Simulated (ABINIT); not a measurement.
## TaAlO4 (Cmmm): RPA correlation energy against the basis

Aim: the RPA correlation energy of TaAlO4 (Cmmm) as bands and response cutoff rise.

Calculated with ABINIT 10.8.3; LDA and many-body steps on it, plane waves.

## (1) The structure

Symmetry: Cmmm, No. 65, orthorhombic system. The conventional cell has a = 6.449 Å, b = 6.560 Å, c = 3.014 Å, α = 90.00°, β = 90.00°, γ = 90.00°. Ta has 6 O at 1.99 to 2.00 Å nearest. Nearest to Al lie 6 O at 1.95 to 1.96 Å. Nearest to O lie 2 Al at 1.95 Å and 1 Ta at 1.99 Å. Nearest to O lie 1 Al at 1.96 Å and 2 Ta at 2.00 Å. Farther neighbours and most contacts between anions are not listed.

The cell and positions are those that the Materials Project relaxed with its own functionals (PBE, PBE+U or r2SCAN), kept fixed. Spin-orbit coupling is left out unless a step names it.

## (2) Empty states on the mesh, 2×2×4 mesh, 218 bands

This step: ABINIT 10.8.3; DFT, LDA, plane waves, norm-conserving pseudopotentials.

The sums over transitions need many empty states on a uniform mesh; this step solves for them.

run.abi reads:

```
acell 3*1.0 Angstrom
rprim 
  3.224356000000 -3.279989000000 0.000000000000
  3.224356000000 3.279989000000 0.000000000000
  0.000000000000 0.000000000000 3.013948000000
ntypat 3
znucl 73 13 8
natom 6
typat 1 2 3 3 3 3
xred 
  0.000000000000 0.000000000000 0.000000000000
  0.500000000000 0.500000000000 0.500000000000
  0.691802000000 0.691802000000 0.000000000000
  0.798437000000 0.201563000000 0.500000000000
  0.201563000000 0.798437000000 0.500000000000
  0.308198000000 0.308198000000 0.000000000000
pp_dirpath "pseudos"
pseudos "Ta.upf, Al.upf, O.upf"
ecut 36
ngkpt 2 2 4
nshiftk 1
shiftk 0 0 0
kptopt 1
chksymbreak 0
irdden 1
istwfk *1
nband 218
prtvol 0
optdriver 6
gwr_task "HDIAGO"
paral_kgb 0
occopt 1
indata_prefix "in"
outdata_prefix "out"
tmpdata_prefix "tmp"
```

Started as:

```sh
$ OMP_NUM_THREADS=1 mpirun -n 4 abinit run.abi > log
```

Log:

```text
.Version 10.8.3 of ABINIT. v10.8.2 released Aug 2026.

 Symmetries : space group Cm m m (# 65); Bravais oC (1-face-center ortho.)
[... echo of the input left out ...]
== DATASET  1 ==================================================================
-   mpi_nproc: 4, omp_nthreads: 1 (-1 if OMP is not activated)

--- !DatasetInfo
iteration_state: {dtset: 1, }
dimensions: {natom: 6, nkpt: 9, mband: 218, nsppol: 1, nspinor: 1, nspden: 1, mpw: 4468, }
cutoff_energies: {ecut:  36.0, pawecutdg:  -1.0, }
electrons: {nelect:   4.00000000E+01, charge:   0.00000000E+00, occopt:   1.00000000E+00, tsmear:   1.00000000E-02, }

.Using double precision arithmetic; gwpc =  8

- Reading GS density from: in_DEN

--- Pseudopotential description ------------------------------------------------
- Ta Generated using ONCVPSP code by D. R. Hamann
- 73.00000  13.00000  180309                  znucl, zion, pspdat
12 -1012 3 -1 1432                            pspcod,pspxc,lmax,lloc,mmax
     nproj     2     2     2     2
  pspatm : epsatm=   21.65286212
         --- l  ekb(1:nproj) -->
             0   11.831622    1.485322
             1    5.658098    0.820586
             2    1.819325    0.225059
[...]
pspatm: atomic psp has been read  and splines computed

- Al Generated using ONCVPSP code by D. R. Hamann
- 13.00000   3.00000  180309                  znucl, zion, pspdat
12 -1012 2 -1 1854                            pspcod,pspxc,lmax,lloc,mmax
     nproj     2     2     2     0
  pspatm : epsatm=    0.57439143
         --- l  ekb(1:nproj) -->
[...]
pspatm: atomic psp has been read  and splines computed

- O Generated using ONCVPSP code by D. R. Hamann
-  8.00000   6.00000  201201                  znucl, zion, pspdat
12 -1012 2 -1 926                             pspcod,pspxc,lmax,lloc,mmax
     nproj     2     2     1     0
  pspatm : epsatm=    6.27558587
         --- l  ekb(1:nproj) -->
             0    6.026028    0.816167
             1   -4.798959   -1.172522
             2   -1.033686
 pspatm: atomic psp has been read  and splines computed

   1.89318388E+03                                ecore*ucvol(ha*bohr**3)
--------------------------------------------------------------------------------

 Total charge density [el/Bohr^3]
)     Maximum=    9.5427E-01  at reduced coord.    0.2500    0.8333    0.5000
)     Minimum=    9.2839E-04  at reduced coord.    0.5000    0.5000    0.5000
   Integrated=    4.0000E+01
- WARNING: Using ScaLAPACK for diagonalization, but ELPA library is highly recommended for both efficiency and memory reasons.
- WARNING: Using ScaLAPACK for diagonalization, but ELPA library is highly recommended for both efficiency and memory reasons.
- WARNING: Using ScaLAPACK for diagonalization, but ELPA library is highly recommended for both efficiency and memory reasons.

 === KS gaps after direct diagonalization ===
 Direct band gap semiconductor
 Fundamental gap:     1.715 (eV)
   VBM:     5.606 (eV) at k: [ 0.0000E+00,  0.0000E+00,  0.0000E+00]
   CBM:     7.321 (eV) at k: [ 0.0000E+00,  0.0000E+00,  0.0000E+00]
 Direct gap:         1.715 (eV) at k: [ 0.0000E+00,  0.0000E+00,  0.0000E+00]

== END DATASET(S) ==============================================================
================================================================================

 -outvars: echo values of variables after computation  --------
           etotal      0.0000000000E+00
            nband         218
             nkpt           9
          spgroup          65
 [... the other variables as echoed above ...]

 Calculation completed.
```

The job ended after 4.5 min (4 MPI ranks of Arm Neoverse N1, shared host; peak memory 4.5 GiB).

This step gave:

- gap: 1.715 eV
- k of the valence top: 0, 0, 0
- k of the conduction bottom: 0, 0, 0
- least direct gap: 1.715 eV
- k points computed: 9
- lowest point of the top converged band, above the valence top: 107.7298 eV

On this mesh the gap is 1.715 eV.

The density comes from a self-consistent run that is not shown.

## (3) RPA energy: 2×2×4 mesh, 51 bands, screening to 43.5 eV

The RPA dielectric matrix is built and inverted for each q.

This step: RPA screening on LDA, plane waves, norm-conserving pseudopotentials.

run.abi: that of step 2 with these lines changed.

```diff
@@ -24,10 +24,15 @@
 chksymbreak 0
-irdden 1
 istwfk *1
-nband 218
-prtvol 0
-optdriver 6
-gwr_task "HDIAGO"
-paral_kgb 0
 occopt 1
+irdwfk 1
+optdriver 3
+nband 51
+ecuteps 1.6
+inclvkb 2
+awtr 1
+symchi 1
+gwcalctyp 1
+nfreqre 0
+nfreqim 8
+gwrpacorr 1
 indata_prefix "in"
```

Log:

```text
.Version 10.8.3 of ABINIT. v10.8.2 released Aug 2026.

 Symmetries : space group Cm m m (# 65); Bravais oC (1-face-center ortho.)
[... echo of the input left out ...]
== DATASET  1 ==================================================================
-   mpi_nproc: 4, omp_nthreads: 1 (-1 if OMP is not activated)

--- !DatasetInfo
iteration_state: {dtset: 1, }
dimensions: {natom: 6, nkpt: 9, mband: 51, nsppol: 1, nspinor: 1, nspden: 1, mpw: 4468, }
cutoff_energies: {ecut:  36.0, pawecutdg:  -1.0, }
electrons: {nelect:   4.00000000E+01, charge:   0.00000000E+00, occopt:   1.00000000E+00, tsmear:   1.00000000E-02, }

 SCREENING: Calculation of the susceptibility and dielectric matrices

 Based on a program developped by R.W. Godby, V. Olevano, G. Onida, and L. Reining.
 Incorporated in ABINIT by V. Olevano, G.-M. Rignanese, and M. Torrent.
.Using double precision arithmetic ; gwpc =  8

[... cell and pseudopotentials left out ...]
--------------------------------------------------------------------------------

 ==== K-mesh for the wavefunctions ====
 Number of points in the irreducible wedge :     9
[... list of points left out ...]
 Together with  8 symmetry operations and time-reversal symmetry
 yields    16 points in the full Brillouin Zone.

 ==== Q-mesh for the screening function ====
 Number of points in the irreducible wedge :     9
[... list of points left out ...]
 Together with  8 symmetry operations and time-reversal symmetry
 yields    16 points in the full Brillouin Zone.

 setmesh: FFT mesh size selected  =    27x   27x   20
          total number of points  =        14580

 vcoul_init : cutoff-mode = AUXILIARY_FUNCTION
 q-points for optical limit:   1
     1)      0.000010    0.000020    0.000030

- screening: taking advantage of time-reversal symmetry
- Maximum band index for partially occupied states nbvw = 20
- Remaining bands to be divided among processors   nbcw = 31
- Number of bands treated by each node ~7

 Number of electrons calculated from density =   40.0000; Expected =   40.0000
 average of density, n =  0.092978
 r_s =    1.3693
 omega_plasma =   29.4135 [eV]

 calculating chi0 at frequencies [eV] :
  1    0.000000E+00    0.000000E+00
  2    0.000000E+00    1.343289E+03
  3    0.000000E+00    2.404413E+02
[...]
8    0.000000E+00    3.079585E+00
  9    0.000000E+00    5.512287E-01

--------------------------------------------------------------------------------
  q-point number  1        q = ( 0.000000, 0.000000, 0.000000) [r.l.u.]
--------------------------------------------------------------------------------
[... chi0 elements left out ...]
  [... further frequencies ...]

 For q-point:  0.000010 0.000020 0.000030
  dielectric constant =   5.5560
  dielectric constant without local fields =   5.8239

  Average fulfillment of the sum rule on Im[epsilon] for q-point    1 :     40.04  [%]
[... wings left out ...]
  q-point number  2        q = ( 0.500000, 0.000000, 0.000000) [r.l.u.]
--------------------------------------------------------------------------------
[... chi0 elements left out ...]
  [... further frequencies ...]

  Average fulfillment of the sum rule on Im[epsilon] for q-point    2 :     53.15  [%]

 [... 7 further q-points ...]
```

It took 19 s on 4 MPI ranks; peak memory 0.73 GiB.

This step gave:

```yaml
eps_infinity_with_local_fields_on_this_mesh_along_the_program_s_q_direction: 5.556
the_same_without_local_fields: 5.824
plasma_frequency: 29.41 eV
plane_waves_in_the_screening_matrix: 39
rpa_correlation_energy: -14.98 eV
```

Local fields lower ε∞ by 5 %. On a Γ-centred mesh this coarse the value itself is usually too large, while a short band sum pulls it down.

## (4) RPA energy: 2×2×4 mesh, 87 bands, screening to 70.7 eV

run.abi: that of step 3 with these lines changed.

```diff
@@ -28,4 +28,4 @@
 optdriver 3
-nband 51
-ecuteps 1.6
+nband 87
+ecuteps 2.6
 inclvkb 2
```

Log:

```text
.Version 10.8.3 of ABINIT. v10.8.2 released Aug 2026.

 Symmetries : space group Cm m m (# 65); Bravais oC (1-face-center ortho.)
[... echo of the input left out ...]
== DATASET  1 ==================================================================
-   mpi_nproc: 4, omp_nthreads: 1 (-1 if OMP is not activated)

--- !DatasetInfo
iteration_state: {dtset: 1, }
dimensions: {natom: 6, nkpt: 9, mband: 87, nsppol: 1, nspinor: 1, nspden: 1, mpw: 4468, }
cutoff_energies: {ecut:  36.0, pawecutdg:  -1.0, }
electrons: {nelect:   4.00000000E+01, charge:   0.00000000E+00, occopt:   1.00000000E+00, tsmear:   1.00000000E-02, }

 SCREENING: Calculation of the susceptibility and dielectric matrices

 Based on a program developped by R.W. Godby, V. Olevano, G. Onida, and L. Reining.
 Incorporated in ABINIT by V. Olevano, G.-M. Rignanese, and M. Torrent.
.Using double precision arithmetic ; gwpc =  8

[... cell and pseudopotentials left out ...]
--------------------------------------------------------------------------------

 ==== K-mesh for the wavefunctions ====
 Number of points in the irreducible wedge :     9
[...]
- Number of bands treated by each node ~16

 Number of electrons calculated from density =   40.0000; Expected =   40.0000
 average of density, n =  0.092978
 r_s =    1.3693
 omega_plasma =   29.4135 [eV]

 calculating chi0 at frequencies [eV] :
  1    0.000000E+00    0.000000E+00
  2    0.000000E+00    1.343289E+03
  3    0.000000E+00    2.404413E+02
[...]
8    0.000000E+00    3.079585E+00
  9    0.000000E+00    5.512287E-01

--------------------------------------------------------------------------------
  q-point number  1        q = ( 0.000000, 0.000000, 0.000000) [r.l.u.]
--------------------------------------------------------------------------------
[... chi0 elements left out ...]
  [... further frequencies ...]

 For q-point:  0.000010 0.000020 0.000030
  dielectric constant =   5.5611
  dielectric constant without local fields =   5.8815

  Average fulfillment of the sum rule on Im[epsilon] for q-point    1 :     60.82  [%]
[... wings left out ...]
  q-point number  2        q = ( 0.500000, 0.000000, 0.000000) [r.l.u.]
--------------------------------------------------------------------------------
[... chi0 elements left out ...]
  [... further frequencies ...]

  Average fulfillment of the sum rule on Im[epsilon] for q-point    2 :     70.15  [%]

 [... 7 further q-points ...]
```

Elapsed: 38 s, on 4 MPI ranks; peak memory 0.87 GiB.

This step gave:

| Item | Value |
| --- | --- |
| ε∞ with local fields, on this mesh, along the program's q direction | 5.561 |
| the same without local fields | 5.881 |
| plasma frequency | 29.41 eV |
| plane waves in the screening matrix | 77 |
| RPA correlation energy | -26.05 eV |

## (5) RPA energy: 2×2×4 mesh, 143 bands, screening to 108.8 eV

run.abi: that of step 4 with these lines changed.

```diff
@@ -28,4 +28,4 @@
 optdriver 3
-nband 87
-ecuteps 2.6
+nband 143
+ecuteps 4
 inclvkb 2
```

Log:

```text
.Version 10.8.3 of ABINIT. v10.8.2 released Aug 2026.

 Symmetries : space group Cm m m (# 65); Bravais oC (1-face-center ortho.)
[... echo of the input left out ...]
== DATASET  1 ==================================================================
-   mpi_nproc: 4, omp_nthreads: 1 (-1 if OMP is not activated)

--- !DatasetInfo
iteration_state: {dtset: 1, }
dimensions: {natom: 6, nkpt: 9, mband: 143, nsppol: 1, nspinor: 1, nspden: 1, mpw: 4468, }
cutoff_energies: {ecut:  36.0, pawecutdg:  -1.0, }
[...]
[... chi0 elements left out ...]
  [... further frequencies ...]

 For q-point:  0.000010 0.000020 0.000030
  dielectric constant =   5.4895
  dielectric constant without local fields =   5.8970

  Average fulfillment of the sum rule on Im[epsilon] for q-point    1 :     73.98  [%]
[... wings left out ...]
  q-point number  2        q = ( 0.500000, 0.000000, 0.000000) [r.l.u.]
--------------------------------------------------------------------------------
[... chi0 elements left out ...]
  [... further frequencies ...]

  Average fulfillment of the sum rule on Im[epsilon] for q-point    2 :     80.63  [%]

 [... 7 further q-points ...]
```

Wall time 1.9 min (4 MPI ranks); peak memory 1.2 GiB; 7.5 min of CPU time.

This step gave:

| Property | Result |
| --- | --- |
| ε∞ with local fields, on this mesh, along the program's q direction | 5.489 |
| the same without local fields | 5.897 |
| plasma frequency | 29.41 eV |
| plane waves in the screening matrix | 169 |
| RPA correlation energy | -37.99 eV |

## (6) RPA energy: 2×2×4 mesh, 210 bands, screening to 144.2 eV

run.abi: that of step 5 with these lines changed.

```diff
@@ -28,4 +28,4 @@
 optdriver 3
-nband 143
-ecuteps 4
+nband 210
+ecuteps 5.3
 inclvkb 2
```

Log:

```text
.Version 10.8.3 of ABINIT. v10.8.2 released Aug 2026.

 Symmetries : space group Cm m m (# 65); Bravais oC (1-face-center ortho.)
[... echo of the input left out ...]
== DATASET  1 ==================================================================
-   mpi_nproc: 4, omp_nthreads: 1 (-1 if OMP is not activated)

--- !DatasetInfo
iteration_state: {dtset: 1, }
dimensions: {natom: 6, nkpt: 9, mband: 210, nsppol: 1, nspinor: 1, nspden: 1, mpw: 4468, }
cutoff_energies: {ecut:  36.0, pawecutdg:  -1.0, }
[...]
[... chi0 elements left out ...]
  [... further frequencies ...]

 For q-point:  0.000010 0.000020 0.000030
  dielectric constant =   5.4760
  dielectric constant without local fields =   5.9008

  Average fulfillment of the sum rule on Im[epsilon] for q-point    1 :     82.25  [%]
[... wings left out ...]
  q-point number  2        q = ( 0.500000, 0.000000, 0.000000) [r.l.u.]
--------------------------------------------------------------------------------
[... chi0 elements left out ...]
  [... further frequencies ...]

  Average fulfillment of the sum rule on Im[epsilon] for q-point    2 :     87.15  [%]

 [... 7 further q-points ...]
```

Wall time 4 min (4 MPI ranks); peak memory 1.8 GiB.

This step gave:

```
ε∞ with local fields, on this mesh, along the program's q direction : 5.476
the same without local fields                                       : 5.901
plasma frequency                                                    : 29.41 eV
plane waves in the screening matrix                                 : 261
RPA correlation energy                                              : -45.23 eV
```

## (7) RPA energy: 2×2×4 mesh, 87 bands, screening to 136.1 eV, 14 frequencies

run.abi: that of step 6 with these lines changed.

```diff
@@ -28,4 +28,4 @@
 optdriver 3
-nband 210
-ecuteps 5.3
+nband 87
+ecuteps 5
 inclvkb 2
@@ -35,3 +35,3 @@
 nfreqre 0
-nfreqim 8
+nfreqim 14
 gwrpacorr 1
```

Log:

```text
.Version 10.8.3 of ABINIT. v10.8.2 released Aug 2026.

 Symmetries : space group Cm m m (# 65); Bravais oC (1-face-center ortho.)
[... echo of the input left out ...]
== DATASET  1 ==================================================================
-   mpi_nproc: 4, omp_nthreads: 1 (-1 if OMP is not activated)

--- !DatasetInfo
iteration_state: {dtset: 1, }
dimensions: {natom: 6, nkpt: 9, mband: 87, nsppol: 1, nspinor: 1, nspden: 1, mpw: 4468, }
cutoff_energies: {ecut:  36.0, pawecutdg:  -1.0, }
[...]
[... chi0 elements left out ...]
  [... further frequencies ...]

 For q-point:  0.000010 0.000020 0.000030
  dielectric constant =   5.4715
  dielectric constant without local fields =   5.8815

  Average fulfillment of the sum rule on Im[epsilon] for q-point    1 :     56.79  [%]
[... wings left out ...]
  q-point number  2        q = ( 0.500000, 0.000000, 0.000000) [r.l.u.]
--------------------------------------------------------------------------------
[... chi0 elements left out ...]
  [... further frequencies ...]

  Average fulfillment of the sum rule on Im[epsilon] for q-point    2 :     67.40  [%]

 [... 7 further q-points ...]
```

Wall time 95 s (4 MPI ranks); peak memory 1 GiB; 6.3 min of CPU time.

This step gave:

```
ε∞ with local fields, on this mesh, along the program's q direction : 5.471
the same without local fields                                       : 5.881
plasma frequency                                                    : 29.41 eV
plane waves in the screening matrix                                 : 217
RPA correlation energy                                              : -32.23 eV
```

## (8) The rungs together

Times are wall times on 4 MPI ranks of Arm Neoverse N1, shared host, good to a factor of about two.

```csv
bands,cutoff (eV),plane waves,frequencies,E_c (eV/atom),time
51,43.5,39,8,-2.496,19 s
87,70.7,77,8,-4.341,38 s
143,108.8,169,8,-6.332,1.9 min
210,144.2,261,8,-7.538,4 min
87,136.1,217,14,-5.371,95 s
```

## (9) Summary of results

| Quantity | Value |
| --- | --- |
| 2×2×4 mesh, 51 bands, screening to 43.5 eV | -2.496 eV/atom |
| 2×2×4 mesh, 87 bands, screening to 70.7 eV | -4.341 eV/atom |
| 2×2×4 mesh, 143 bands, screening to 108.8 eV | -6.332 eV/atom |
| 2×2×4 mesh, 210 bands, screening to 144.2 eV | -7.538 eV/atom |
| limit by the two highest rungs | -9.83 eV/atom |

Rows off the diagonal of bands and cutoff are checks and stay out of the ladder. The energy is still falling: −1.206 eV/atom over the last rung. A line in cutoff^(−3/2) puts the limit near -9.83 eV/atom, 30 % beyond the top rung; the pair below gives -8.52, so the estimate is rough. The value holds the valence electrons of these pseudopotentials alone, on one mesh; differences between structures converge far faster than the total.

[Paths, hosts, dates, memory and timing lines, banners, echoed tables and standing remarks are left out of the program output.]

[Logs are printed without paths, hosts, clocks, repeated set-up lines and the standing remarks that a program may print on its own settings, such as how far it seeks lower states.]

[Runs of the session that timed out or met a known fault of the program may be left out.]

[Hosts, paths, dates, database ids (printed as entryN), source tags and the programs' standing remarks are cut or masked in the printed files.]

[G0W0 gaps are taken among the corrected bands and points alone; a level outside them can change the order at an edge.]

[Where the unnamed code stands beside ABINIT at settings called matched, ABINIT's density can come from a denser mesh and the files from another edition; pairs whose starting gaps differed by over 0.03 eV were left out, so agreement reads better than it is.]
